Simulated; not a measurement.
# What other settings do to the phonons of RbBr (Fm-3m), part 3 of 3

Wanted: the effect of changed and faulty phonon settings on RbBr (Fm-3m).

DFT LDA, scalar-relativistic, plane waves, norm-conserving pseudopotentials.

So far, highest frequency on the path or at a solved wavevector (cm⁻¹): step 3 (response at finite wavevector) 132.

The database entry behind the starting cell differs from later determinations by our own check (about 0.5 % short), so it need not match the best structure at ambient conditions.

**7. Test: a typed displacement of 0.01 Å**

The change under test: a typed displacement of 0.01 Å. A short step drowns in force noise and a long one picks up anharmonic terms. Against the base run the input also has finite displacements, to which this key belongs, in place of linear response, in a 2×2×2 supercell and no typed dielectric and Born tensors.

File input.yaml:

```yaml
crystal:
  lattice:
    - [0.0, 3.3338613982, 3.3338613982]
    - [3.3338613982, 0.0, 3.3338613982]
    - [3.3338613982, 3.3338613982, 0.0]
  atoms:
    - { symbol: Rb, position: [0.0, 0.0, 0.0] }
    - { symbol: Br, position: [0.5, 0.5, 0.5] }
kpoints:
  mp_grid: { grid: [8, 8, 8] }
hamiltonian:
  xc: lda
  pseudopotentials: { kind: nc }
scf:
  occupations: { method: fixed }
output:
  eigenvalues: true
phonons:
  method: fd
  supercell: [2, 2, 2]
  temperatures: { t_max: 1000, t_step: 50 }
  qpath:
    path:
      - [[0.0, 0.0, 0.0], [0.5, 0.0, 0.5], [0.625, 0.25, 0.625]]
      - [[0.375, 0.375, 0.75], [0.0, 0.0, 0.0], [0.5, 0.5, 0.5], [0.5, 0.25, 0.75], [0.5, 0.0, 0.5]]
    npoints: 10
  amplitude: 0.01
```

Started as:

```
$ dft run input.yaml --threads 4 --pin off --max-ram 10240MiB --backend cpu --events-out ev --progress --plain --runs-dir out
```

Output:

```text
[...]
Crystal: 16 atoms, lattice volume = 592.874 Å³
Basis set: ecut = 598.650497 eV, 19747 PW (Γ)
Bands: 80, of which v1, the nominal top of the filled ones, is band 64 counted from 1 (63 counted from 0)
Symmetry: 384 space group operations
k-points: 8 of 64
[...]
SCF iter   1: F=—  HF=-9365.121854 eV  |F-HF|=—  |Δ(HF+E_count)|=         —  Δρ=2.41e-7  dr2=1.32e-10  ethr=7.81e-12  ⟨swp⟩=3.0  Hψ=1599  notcnv=0
[...]
SCF iter   2: F=-9365.121854 eV  HF=-9365.121854 eV  |F-HF|=2.00e-11  |Δ(HF+E_count)|=  3.46e-11  Δρ=1.23e-7  dr2=3.73e-11  ethr=1.00e-12  ⟨swp⟩=3.4  Hψ=1662  notcnv=0
SCF 1 converged in 2 iterations: F = -9365.121854 eV  dr2 = 3.73e-11
Crystal: 2 atoms, lattice volume = 74.109 Å³
Basis set: ecut = 598.650497 eV, 2445 PW (Γ), exchange–correlation on 80×80×80 points (8 copies of the dense FFT grid, shifted against one another)
Bands: 12, of which v1, the nominal top of the filled ones, is band 8 counted from 1 (7 counted from 0)
Symmetry: 48 space group operations
k-points: 59 of 512 (irreducible under 8 space group operations, time reversal used)
[...]
SCF iter   5: F=-1170.640232 eV  HF=-1170.640232 eV  |F-HF|=3.66e-11  |Δ(HF+E_count)|=  6.30e-11  Δρ=2.06e-7  dr2=4.76e-11  ethr=1.00e-12  ⟨swp⟩=6.7  Hψ=3480  notcnv=0
SCF 2 converged in 5 iterations: F = -1170.640232 eV  dr2 = 4.76e-11
[...]
Symmetry: 8 space group operations
k-points: 13 of 64 (time reversal used)
[...]
SCF iter   1: F=—  HF=-9365.121448 eV  |F-HF|=—  |Δ(HF+E_count)|=         —  Δρ=1.25e-4  dr2=1.91e-4  ethr=6.06e-8  ⟨swp⟩=3.5  Hψ=4844  notcnv=0  defer=168
eigensolver tolerance schedule calibrated: the retry pair's looser diagonalisation under-reported the residual by θ = 0.59 (0.13/decade); ethr = c·dr2/N_el runs at the constant in force after the calibration composes with the one it found (an armed cap, an earlier calibration), c = 6.3e-2
SCF iter   2: F=—  HF=-9365.121392 eV  |F-HF|=—  |Δ(HF+E_count)|=   5.62e-5  Δρ=4.92e-5  dr2=2.36e-5  ethr=6.06e-8  ⟨swp⟩=2.0  Hψ=1574  notcnv=0  defer=141
[...]
SCF iter   6: F=-9365.121754 eV  HF=-9365.121754 eV  |F-HF|=1.82e-12  |Δ(HF+E_count)|=  6.64e-10  Δρ=8.52e-8  dr2=3.70e-11  ethr=1.00e-12  ⟨swp⟩=5.1  Hψ=4275  notcnv=0
SCF 3 converged in 6 iterations: F = -9365.121754 eV  dr2 = 3.70e-11
[...]
SCF iter   6: F=-9365.121762 eV  HF=-9365.121762 eV  |F-HF|=7.28e-12  |Δ(HF+E_count)|=  4.53e-10  Δρ=6.08e-8  dr2=2.65e-11  ethr=1.00e-12  ⟨swp⟩=5.0  Hψ=3882  notcnv=0
SCF 4 converged in 6 iterations: F = -9365.121762 eV  dr2 = 2.65e-11
SCF converged after 2 iterations
Free energy (F): -9365.121854 eV
[...]
Internal energy: -9365.121854 eV  (E = F + TS)
E sigma→0 (E₀):  -9365.121854 eV
Fermi energy:    1.569985 eV
[...]
--- Band table (eV; the first three rows and the last of 8) ---
  k-point 0: bands = [... 60 lower, 1.4037, 1.5700, 1.5700, 1.5700, 5.7278, 6.7738, 6.7738, 6.7738, ... 12 higher]
  k-point 1: bands = [... 60 lower, 1.3605, 1.3605, 1.4965, 1.4965, 6.1603, 7.0462, 7.0462, 7.0462, ... 12 higher]
  k-point 2: bands = [... 60 lower, 1.3292, 1.3292, 1.3292, 1.3292, 7.1291, 7.1291, 7.7338, 7.7338, ... 12 higher]
  k-point 7: bands = [... 60 lower, 1.3994, 1.3994, 1.3994, 1.3994, 7.6106, 7.6106, 7.6106, 7.6106, ... 12 higher]
[...]
ASR residual: 7.226e-5 → 0.000e0 eV/Å²; symmetrization residual: 8.763e-5 eV/Å²
  largest component of a force at the reference: 3.4e-28 eV/Å
  ASR residual per site (eV/Å²): 4.97e-5 7.23e-5
  Γ frequencies (cm⁻¹): 0.00 0.00 0.00 99.45 99.45 99.45
[...]
ε∞ (high-frequency dielectric tensor):
        2.730634    -0.000000     0.000000
        0.000000     2.730634    -0.000000
        0.000000     0.000000     2.730634
[...]
Born effective charges Z* (e; rows j = field, columns β = displacement):
    site 0:
         1.14182    0.00000   -0.00000
        -0.00000    1.14182   -0.00000
        -0.00000   -0.00000    1.14182
    site 1:
        -1.14182   -0.00000    0.00000
         0.00000   -1.14182    0.00000
         0.00000    0.00000   -1.14182
  Z* charge neutrality: 4.202e-5 e pre-enforcement
[...]
optical modes at Γ without the LO–TO term, one row a degenerate level:
      ω (cm⁻¹)  modes    IR ((D/Å)²/amu)
         99.45      3             2.1851
  optical modes at Γ + LO–TO along q̂ = [1.0000, 0.0000, 0.0000]:
      ω (cm⁻¹)  modes    IR ((D/Å)²/amu)
         99.45      2             1.4567
        132.54      1             0.7284
  optical modes at Γ + LO–TO along q̂ = [0.0000, 1.0000, 0.0000]:
      ω (cm⁻¹)  modes    IR ((D/Å)²/amu)
         99.45      2             1.4567
        132.54      1             0.7284
  optical modes at Γ + LO–TO along q̂ = [0.0000, 0.0000, 1.0000]:
      ω (cm⁻¹)  modes    IR ((D/Å)²/amu)
         99.45      2             1.4567
        132.54      1             0.7284
[...]
```

Wall time 32 s (4 threads of Arm Neoverse V2, shared host); peak memory 2 GiB.

This step gave:

```yaml
sum_rule_residual_before_enforcement: 7.23e-5 eV/Å²
miss_of_the_charge_sum_rule: 4.20e-5 e
highest_optical_mode_at_the_zone_centre_no_lo_to_term: 99.45 cm⁻¹
lowest_optical_zone_centre_mode: 99.45 cm⁻¹
```

Without the LO-TO term. Patterns of degenerate modes are one choice out of their space. Modes at Γ, with each element's share of the kinetic energy:

```
mode  frequency (cm⁻¹)  symmetry  Rb %  Br %
   1               0.0  acoustic    52    48
   2               0.0  acoustic    52    48
   3               0.0  acoustic    52    48
   4              99.5       T1u    48    52
   5              99.5       T1u    48    52
   6              99.5       T1u    48    52
```

With finite displacements and a typed displacement of 0.01 Å in place of linear response, the modes at Γ move by less than 0.1 cm⁻¹.

**8. Outcome**

| Item | Value |
| --- | --- |
| highest optical mode at the zone centre (no LO-TO term), base | 99.4 cm⁻¹ |
| lowest optical zone-centre mode, base | 99.4 cm⁻¹ |
| highest optical mode at the zone centre (no LO-TO term), coarser exchange-correlation grid | 99.4 cm⁻¹ |
| lowest optical zone-centre mode, coarser exchange-correlation grid | 99.4 cm⁻¹ |
| highest optical mode at the zone centre (no LO-TO term), a typed displacement of 0.0005 Å | 99.4 cm⁻¹ |
| lowest optical zone-centre mode, a typed displacement of 0.0005 Å | 99.4 cm⁻¹ |
| highest optical mode at the zone centre (no LO-TO term), a typed displacement of 0.01 Å | 99.5 cm⁻¹ |
| lowest optical zone-centre mode, a typed displacement of 0.01 Å | 99.5 cm⁻¹ |

In words: Of the tests that ran, the largest move (39.1 cm⁻¹) comes with a larger cell. With a larger cell the modes at Γ move by up to 39.1 cm⁻¹, and the result is not to be trusted. With coarser exchange-correlation grid the modes at Γ move by less than 0.1 cm⁻¹. With finite displacements and a typed displacement of 0.0005 Å in place of linear response, the modes at Γ move by less than 0.1 cm⁻¹. With finite displacements and a typed displacement of 0.01 Å in place of linear response, the modes at Γ move by less than 0.1 cm⁻¹. These are harmonic frequencies at zero temperature: anharmonic shifts, linewidths and thermal expansion are left out.

[Logs are printed without paths, hosts, clocks, repeated set-up lines and the standing remarks that a program may print on its own settings, such as how far it seeks lower states.]

[Hosts, paths, dates, database ids (printed as entryN), source tags and the programs' standing remarks are cut or masked in the printed files.]
